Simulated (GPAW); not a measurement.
# Local fields in the dielectric function of Cu2O (Cuprite), part 2 of 2

Wanted: the dielectric function of Cu2O (Cuprite), with cost.

GPAW 26.7.0; PBE and many-body steps on it, plane waves.

So far. Step 4 (ALDA response): The static value is 9.43. Step 5 (RPA response, local-field cutoff (6×6×6 mesh, 102 …): The static value is 9.74.

The database entry behind the starting cell differs from later determinations by our own check (0.1 to 0.3 % short, probably kX units), so it need not match the best structure at ambient conditions.

### 6. RPA response, fewer bands (6×6×6 mesh, 30 bands, screening to 50 eV, broadening 0.2 eV)

Level of this step: linear response, RPA, on PBE, plane waves, PAW (GPAW).

Contents of run.py:

```python
import json
import numpy as np
from gpaw.mpi import world
from gpaw.response.df import DielectricFunction

df = DielectricFunction('full.gpw',
    ecut=50,
    nbands=30,
    eta=0.2,
    frequencies={'type': 'nonlinear', 'domega0': 0.05, 'omega2': 10.0},
    intraband=False,
    txt='df.txt')
res = {'optical': {}, 'eels': []}
for d in 'x':
    y0, y = df.get_dielectric_function(direction=d, xc='RPA', filename=None)
    res['optical'][d] = [y0.real, y0.imag, y.real, y.imag]
res['w'] = df.get_frequencies()
for q_c in []:
    res['eels'].append(df.get_eels_spectrum(q_c=q_c, xc='RPA', filename=None))

if world.rank == 0:
    with open('result.json', 'w') as f:
        json.dump(res, f, default=lambda x: x.tolist())
```

The run is started by

```bash
$ mpirun -n 4 gpaw python run.py
```

Numbers of over 12 decimals in the logs are rounded to 6 here.

The program printed:

```text
Using integrator: PointIntegrator
NonLinearFrequencyDescriptor(from 0.000 to 23.274 eV, 238 points)
Nonperiodic BCs:  [False False False]
Using integrator: PointIntegrator
NonLinearFrequencyDescriptor(from 0.000 to 23.274 eV, 238 points)
Nonperiodic BCs:  [False False False]

Calculating chi0 body with:
    Ground state adapter containing:
    Number of spins: 1
    Number of kpoints: 216
    Number of irreducible kpoints: 20
    Number of completely occupied states: 28
    Number of partially occupied states: 28
    Occupied states memory: 6.675720 M / cpu

[...]
Number of spins: 1
    Number of kpoints: 216
    Number of irreducible kpoints: 20
    Number of completely occupied states: 28
    Number of partially occupied states: 28
    Occupied states memory: 6.675720 M / cpu

    Linear response parametrization:
    Number of frequency points: 238
    Planewave cutoff: 50.0
    Number of bands: 30
    Number of planewaves: 81
    Broadening (eta): 0.2
Integrating chi0 head and wings.

Symmetries of q_c:
    Direct symmetries (Uq -> q): 24
    Indirect symmetries (TUq -> q): 24
In total 48 allowed symmetries.

  [... matrices ...]
20 groups of equivalent kpoints. 90.740741% reduction.

Integral kind: spectral function wings
```

Elapsed: 12 s, on 4 MPI ranks of AMD EPYC 7R43, shared host; peak memory 1.3 GiB; 48 s of CPU time.

Numbers from this step:

| Property | Result |
| --- | --- |
| ε at zero frequency | 6.271 |
| the same without local fields | 6.371 |

### 7. RPA response, scissors (6×6×6 mesh, 102 bands, screening to 50 eV, broadening 0.2 eV)

Edit run.py of step 6 so:

```diff
@@ -7,3 +7,3 @@
     ecut=50,
-    nbands=30,
+    nbands=102,
     eta=0.2,
@@ -11,2 +11,3 @@
     intraband=False,
+    eshift=1.5,
     txt='df.txt')
```

The run is started by

```bash
$ mpirun -n 4 gpaw python run.py
```

The program printed:

```text
Using integrator: PointIntegrator
NonLinearFrequencyDescriptor(from 0.000 to 73.126 eV, 364 points)
Nonperiodic BCs:  [False False False]
Using integrator: PointIntegrator
NonLinearFrequencyDescriptor(from 0.000 to 73.126 eV, 364 points)
Nonperiodic BCs:  [False False False]

Calculating chi0 body with:
    Ground state adapter containing:
    Number of spins: 1
    Number of kpoints: 216
    Number of irreducible kpoints: 20
    Number of completely occupied states: 28
    Number of partially occupied states: 28
    Occupied states memory: 6.675720 M / cpu

[...]
Number of spins: 1
    Number of kpoints: 216
    Number of irreducible kpoints: 20
    Number of completely occupied states: 28
    Number of partially occupied states: 28
    Occupied states memory: 6.675720 M / cpu

    Linear response parametrization:
    Number of frequency points: 364
    Planewave cutoff: 50.0
    Number of bands: 102
    Number of planewaves: 81
    Broadening (eta): 0.2
Integrating chi0 head and wings.

Symmetries of q_c:
    Direct symmetries (Uq -> q): 24
    Indirect symmetries (TUq -> q): 24
In total 48 allowed symmetries.

  [... matrices ...]
20 groups of equivalent kpoints. 90.740741% reduction.

Integral kind: spectral function wings
```

It took 21 s on 4 MPI ranks; peak memory 1.4 GiB.

This step gave:

```yaml
eps_at_zero_frequency: 6.754
the_same_without_local_fields: 7.026
```

The static value is 6.75.

The ε₂ has structure finer than the step of the table below, so its rows give means over 2 eV, whole bins alone (the curve runs from 0 to 39.8 eV). Peaks (eV: height): xx, no local fields 5.0: 11.7; xx, local fields 5.0: 11.1.

RPA, broadening 0.2 eV. The ε₂ by photon energy; means over each step:

```csv
photon energy (eV),"xx, no local fields","xx, local fields"
2,1.10,1.05
4,7.44,6.96
6,7.03,6.91
8,3.05,3.01
10,2.53,2.44
12,1.87,1.71
14,1.38,1.29
16,1.05,0.971
18,0.904,0.832
20,0.859,0.744
22,0.639,0.522
24,0.495,0.440
26,0.442,0.403
28,0.373,0.351
30,0.366,0.322
32,0.418,0.403
34,0.344,0.346
36,0.301,0.288
38,0.281,0.268
```

### 8. RPA response, q off the mesh (6×6×6 mesh, 102 bands, screening to 30 eV, broadening 0.2 eV)

Edit run.py of step 7 so:

```diff
@@ -6,3 +6,3 @@
 df = DielectricFunction('full.gpw',
-    ecut=50,
+    ecut=30,
     nbands=102,
@@ -11,3 +11,2 @@
     intraband=False,
-    eshift=1.5,
     txt='df.txt')
@@ -18,3 +17,3 @@
 res['w'] = df.get_frequencies()
-for q_c in []:
+for q_c in [[0.137, 0, 0]]:
     res['eels'].append(df.get_eels_spectrum(q_c=q_c, xc='RPA', filename=None))
```

The run is started by

```bash
$ mpirun -n 4 gpaw python run.py
```

The program printed:

```text
Using integrator: PointIntegrator
NonLinearFrequencyDescriptor(from 0.000 to 73.126 eV, 364 points)
Nonperiodic BCs:  [False False False]
Using integrator: PointIntegrator
NonLinearFrequencyDescriptor(from 0.000 to 73.126 eV, 364 points)
Nonperiodic BCs:  [False False False]

Calculating chi0 body with:
    Ground state adapter containing:
    Number of spins: 1
    Number of kpoints: 216
    Number of irreducible kpoints: 20
    Number of completely occupied states: 28
    Number of partially occupied states: 28
    Occupied states memory: 6.675720 M / cpu

[...]
Number of frequency points: 364
    Planewave cutoff: 30.0
    Number of bands: 102
    Number of planewaves: 28
    Broadening (eta): 0.2
    comm.size: 4
    kncomm.size: 4
    blockcomm.size: 1

    Memory estimate of potentially large arrays:
        chi0_wGG: 4.3544921875 M / cpu
Integrating chi0 body.

Symmetries of q_c:
    Direct symmetries (Uq -> q): 4
    Indirect symmetries (TUq -> q): 4
In total 8 allowed symmetries.

  [... matrices ...]
60 groups of equivalent kpoints. 72.222222% reduction.

Integral kind: spectral function

--- the script ended with ---
ValueError: Requested k-point is not on the grid. Please check that your q-points of interest are commensurate with the k-point grid.
```

The job ended after 27 s (4 MPI ranks; peak memory 1.2 GiB).

The run stopped with an error after 27 s.

The program's words: ValueError: Requested k-point is not on the grid. Please check that your q-points of interest are commensurate with the k-point grid.

The fault put into this input: q off the mesh.

### 9. The runs together

Times are wall times on 4 MPI ranks of AMD EPYC 7R43, shared host, good to a factor of about two.

| run | ε(0) | without local fields | time |
| --- | --- | --- | --- |
| RPA response | 9.30 | 9.74 | 63 s |
| ALDA response | 9.43 | 9.74 | 38 s |
| RPA response, local-field cutoff (6×6×6 mesh, 102 bands, screening to 5 eV, broadening 0.2 eV) | 9.74 | 9.74 | 24 s |
| RPA response, fewer bands (6×6×6 mesh, 30 bands, screening to 50 eV, broadening 0.2 eV) | 6.27 | 6.37 | 12 s |
| RPA response, scissors (6×6×6 mesh, 102 bands, screening to 50 eV, broadening 0.2 eV) | 6.75 | 7.03 | 21 s |

### 10. What came out

```json
{
  "RPA response": "ε(0) 9.30",
  "ALDA response": "ε(0) 9.43",
  "RPA response, local-field cutoff (6×6×6 mesh, 102 bands, screening to 5 eV, broadening 0.2 eV)": "ε(0) 9.74",
  "RPA response, fewer bands (6×6×6 mesh, 30 bands, screening to 50 eV, broadening 0.2 eV)": "ε(0) 6.27",
  "RPA response, scissors (6×6×6 mesh, 102 bands, screening to 50 eV, broadening 0.2 eV)": "ε(0) 6.75"
}
```

In words: In the optical limit the electronic ε(0) is 9.30, against 9.74 without local fields. ALDA response: ε(0) = 9.43. RPA response, local-field cutoff (6×6×6 mesh, 102 bands, screening to 5 eV, broadening 0.2 eV): ε(0) = 9.74. RPA response, fewer bands (6×6×6 mesh, 30 bands, screening to 50 eV, broadening 0.2 eV): ε(0) = 6.27. RPA response, scissors (6×6×6 mesh, 102 bands, screening to 50 eV, broadening 0.2 eV): ε(0) = 6.75. ε(0) converges slowly with a Γ-centred mesh, and this one is not shown settled. Unless a shift is named, the levels are those of the density functional, and only a kernel with a long-range part can bind an exciton.

[Paths, hosts, dates, memory and timing lines, banners, echoed tables and standing remarks are left out of the program output.]

[Logs are printed without paths, hosts, clocks, repeated set-up lines and the standing remarks that a program may print on its own settings, such as how far it seeks lower states.]

[Runs of the session that timed out or met a known fault of the program may be left out.]

[Hosts, paths, dates, database ids (printed as entryN), source tags and the programs' standing remarks are cut or masked in the printed files.]
